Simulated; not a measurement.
The system is MoS2.

The cell holds 3 atoms: 1 Mo and 2 S. Cell: a = 3.185 Å, b = 3.185 Å, c = 18.130 Å, α = 90.0°, β = 90.0°, γ = 120.0°. It derives from MoS2. One layer cut from layered MoS2. Vacuum lies along c.

```xyz
3
Lattice="3.1847 0.0000 0.0000 -1.5924 2.7580 0.0000 0.0000 0.0000 18.1300" Properties=species:S:1:pos:R:3
Mo    0.0000    0.0000    9.0650
S     1.5924    0.9193    7.5023
S     1.5924    0.9193   10.6277
```

Computed with an electronic-structure code: DFT, r2SCAN, plane-wave PAW, default files, scalar-relativistic, independent-particle optical response without local fields. Settings: response mesh 18×18×1, line width 0.15 eV, cutoff 500 eV, fixed occupations, geometry relaxed. Values taken over the cell's volume include its vacuum. Excitons and phonon-assisted transitions are missing, and so are local fields; r2SCAN gaps are as a rule too small, which pulls the onset down and the polarisability up.

Give the Im polarisability per area against photon energy at this level of theory.

Light drives vertical transitions, so the absorption sets in only above the least direct gap, 1.78 eV, apart from the broadening. The most distinct maxima of the Im polarisability per area, E ∥ x or y lie at 3.00 and 3.90 eV, the highest at 3 eV. It passes 3 % of its top at 1.7 eV.

The Im polarisability per area, E ∥ x or y has structure finer than the step of the table below, so its rows give means over 1 eV, whole bins alone (the curve runs from 0 to 20 eV). Peaks (eV: height): 3.0: 21.5, 3.9: 8.07.

Table of Im polarisability per area, E ∥ x or y by photon energy; means over each step:

```csv
photon energy (eV),"Im polarisability per area, E ∥ x or y (Å)"
1,7.1e-4
2,2.71
3,11.8
4,6.52
5,6.05
6,4.25
7,2.70
8,1.65
9,0.747
10,1.60
11,2.57
12,2.31
13,1.70
14,1.31
15,1.02
16,0.784
17,0.543
18,0.352
19,0.283
```

The run (SCF and optical response, r2SCAN, MoS2, 3 atoms, k-mesh 10×10×1, cutoff 500 eV, dense mesh 18×18×1) took 45 s on 4 threads of Arm Neoverse V2, shared host.

[Logs are printed without paths, hosts, clocks, repeated set-up lines and the standing remarks that a program may print on its own settings, such as how far it seeks lower states.]

[Hosts, paths, dates, database ids (printed as entryN), source tags and the programs' standing remarks are cut or masked in the printed files.]
